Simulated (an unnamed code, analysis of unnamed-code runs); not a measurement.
# LaBr3 (P6_3/m), nudged elastic band: V_Br hop (3.5 Å) (q = +1), part 2 of 5

Aim: the barrier of one jump in LaBr3 (P6_3/m) at charge +1: V_Br hop (3.5 Å). The model is a cell of 72 host atoms with 1 Br taken out; Br is the atom that moves.

unnamed code; plane-wave PAW DFT, PBEsol; nudged elastic band between two relaxed defect structures at fixed charge in a uniform background.

So far: The structure; Relaxation of the start point, charge +1.

### Step 3. Relaxation of the end point, charge +1

Level of this step: plane-wave PAW DFT, PBEsol; relaxation of all atoms of a defect supercell at fixed charge in a uniform background (unnamed code).

The end point is relaxed in the same cell and settings, so that the two energies compare. Atoms more than 3.2 Å from the middle of the hop start where the first relaxation left them, the nearer ones on or close to their ideal places, with small random displacements.

The input, qp1.end/input.yaml:

```yaml
crystal:
  lattice:
    - [11.9114944, 6.87710455, 0.0]
    - [-11.91149445, 6.87710447, 0.0]
    - [0.0, 0.0, 13.31769232]
  atoms:
    - { symbol: La, position: [-0.00172347, 0.33276177, 0.24943511] }
    - { symbol: La, position: [0.33253541, -0.00353549, 0.25018166] }
    - { symbol: La, position: [0.67453743, 0.67850328, 0.2402976] }
[... 16 atom lines left out ...]
    - { symbol: Br, position: [0.41924805, 0.50318028, 0.26569395] }
[... 6 atom lines left out ...]
    - { symbol: La, position: [0.66666667, 0.66666667, 0.58333333] }
[... 1 atom line left out ...]
    - { symbol: La, position: [0.33333333, 0.33333333, 0.41666667] }
[... 2 atom lines left out ...]
    - { symbol: Br, position: [0.43794441, 0.26206271, 0.58333333] }
[... 1 atom line left out ...]
    - { symbol: Br, position: [0.17466972, 0.43465168, 0.41661495] }
[... 1 atom line left out ...]
    - { symbol: Br, position: [0.83641423, 0.76386311, 0.41661642] }
[... 1 atom line left out ...]
    - { symbol: Br, position: [0.56205559, 0.73793729, 0.41666667] }
[... 3 atom lines left out ...]
    - { symbol: Br, position: [0.81617241, 0.55984976, 0.58177785] }
[... 1 atom line left out ...]
    - { symbol: Br, position: [0.595649, 0.491103, 0.416667] }
[... 7 atom lines left out ...]
    - { symbol: La, position: [0.33588734, 0.33367083, 0.74888434] }
[... 17 atom lines left out ...]
    - { symbol: Br, position: [0.59662612, 0.49240554, 0.75047594] }
    - { symbol: Br, position: [0.92844433, 0.15935286, 0.75224998] }
total_charge: 1
basis:
  ecutwfc: 420
  xc_grid: 2
hamiltonian:
  xc: pbesol
kpoints:
  mp_grid: { grid: [1, 1, 1], shift: [0.25, 0.25, 0.25] }
scf:
  occupations: { method: fixed }
  max_iter: 150
output:
  forces: true
relax:
  f_tol: 0.02
  max_steps: 70
  random_displacement: { amplitude: 0.01, seed: 8849 }
```

Command:

```
> dft run input.yaml --threads 4 --pin off --max-ram 14131MiB --backend cpu --events-out ev --progress --plain --runs-dir out
```

Numbers of over 12 decimals in the logs are rounded to 6 here.

The log of the run:

```text
[...]
Crystal: 71 atoms, lattice volume = 2181.880 Å³
Basis set: ecut = 420 eV, 42573 PW (Γ), exchange–correlation on 192×192×180 points (8 copies of the dense FFT grid, shifted against one another)
Bands: 355, of which v1, the nominal top of the filled ones, is band 284 counted from 1 (283 counted from 0)
Symmetry: 1 space group operations
k-points: 1
[...]
SCF iter   1: F=—  HF=-256085.949511 eV  |F-HF|=—  |Δ(HF+E_count)|=         —  Δρ=3.68e-3  dr2=4.85e-1  ethr=1.77e-3  ⟨swp⟩=8.0  Hψ=1359  notcnv=0  defer=63
[...]
SCF iter   7: F=-256085.958549 eV  HF=-256085.958546 eV  |F-HF|=2.62e-6  |Δ(HF+E_count)|=   3.46e-5  Δρ=5.68e-6  dr2=1.52e-6  ethr=1.76e-9  ⟨swp⟩=4.0  Hψ=1087  notcnv=0
SCF 1 converged in 7 iterations: F = -256085.958549 eV  dr2 = 1.52e-6
[...]
F+E_penalty+E_count = -256086.93953809 eV   max|allowed force component| = 1.693e-2 eV/Å
  atoms:
    - { symbol: La, position: [-6.588280621469544e-5, 0.333703, 0.249901] }
    - { symbol: La, position: [0.333561, -0.004137, 0.249262] }
    - { symbol: La, position: [0.664166, 0.665676, 0.251058] }
    [... 16 atoms left out ...]
    - { symbol: Br, position: [0.403283, 0.506565, 0.249796] }
    [... 6 atoms left out ...]
    - { symbol: La, position: [0.688853, 0.686969, 0.583563] }
    [... 1 atom left out ...]
    - { symbol: La, position: [0.325346, 0.320401, 0.407175] }
    [... 2 atoms left out ...]
    - { symbol: Br, position: [0.430455, 0.263059, 0.583590] }
    [... 5 atoms left out ...]
    - { symbol: Br, position: [0.562688, 0.738508, 0.424093] }
    [... 3 atoms left out ...]
    - { symbol: Br, position: [0.825008, 0.563920, 0.583670] }
    [... 1 atom left out ...]
    - { symbol: Br, position: [0.580422, 0.495466, 0.432617] }
    [... 7 atoms left out ...]
    - { symbol: La, position: [0.325438, 0.320495, 0.760089] }
    [... 17 atoms left out ...]
    - { symbol: Br, position: [0.580359, 0.495457, 0.734518] }
    [... 1 atom left out ...]
[key lines of the parts left out:]
SCF converged after 7 iterations
Free energy (F): -256086.939538 eV
Fermi energy:    4.572859 eV
```

Wall time 92 s (4 threads of Intel Xeon 6975P-C (Granite Rapids), shared host); peak memory 3.9 GiB; 5.7 min of CPU time.

Relaxation path:

```
step  energy less that of the first step (eV)  largest force component (eV/Å)
   1                                   0.0000                          1.0012
   2                                  -0.7540                          0.3612
   3                                  -0.9775                          0.0436
   4                                  -0.9810                          0.0169
```

The atoms that moved most (Å, from the sites as typed, ahead of the random displacement):

```
atom      dx      dy      dz  length
Br70  -0.231  -0.090  -0.214   0.327
Br20  -0.231  -0.086  -0.213   0.326
Br44  -0.234  -0.074   0.211   0.323
La27   0.022   0.293   0.001   0.293
La52   0.032  -0.162   0.148   0.222
 La3   0.029  -0.159   0.142   0.215
La29   0.058  -0.143  -0.128   0.201
Br40  -0.006   0.168  -0.065   0.180
```

Neighbours of Br44 at the end:

```
atom  distance (Å)
La27         3.045
La29         3.126
 La3         3.156
Br32         3.453
Br38         3.473
Br20         3.501
Br42         3.617
 Br8         3.716
```

This step gave:

| Item | Value |
| --- | --- |
| free energy | -256086.9395 eV |
| r.m.s. move of the farther half of the atoms | 0.03567 Å |
| largest move from the ideal geometry of this structure, a common shift of the far atoms taken out | 0.3313 Å |

The relaxation gained 0.981 eV and ended with a largest force component of 0.017 eV/Å. The end lies within 1 meV of the start.

(Continued in part 3 of 5.)

[Logs are printed without paths, hosts, clocks, repeated set-up lines and the standing remarks that a program may print on its own settings, such as how far it seeks lower states.]

[Hosts, paths, dates, database ids (printed as entryN), source tags and the programs' standing remarks are cut or masked in the printed files.]
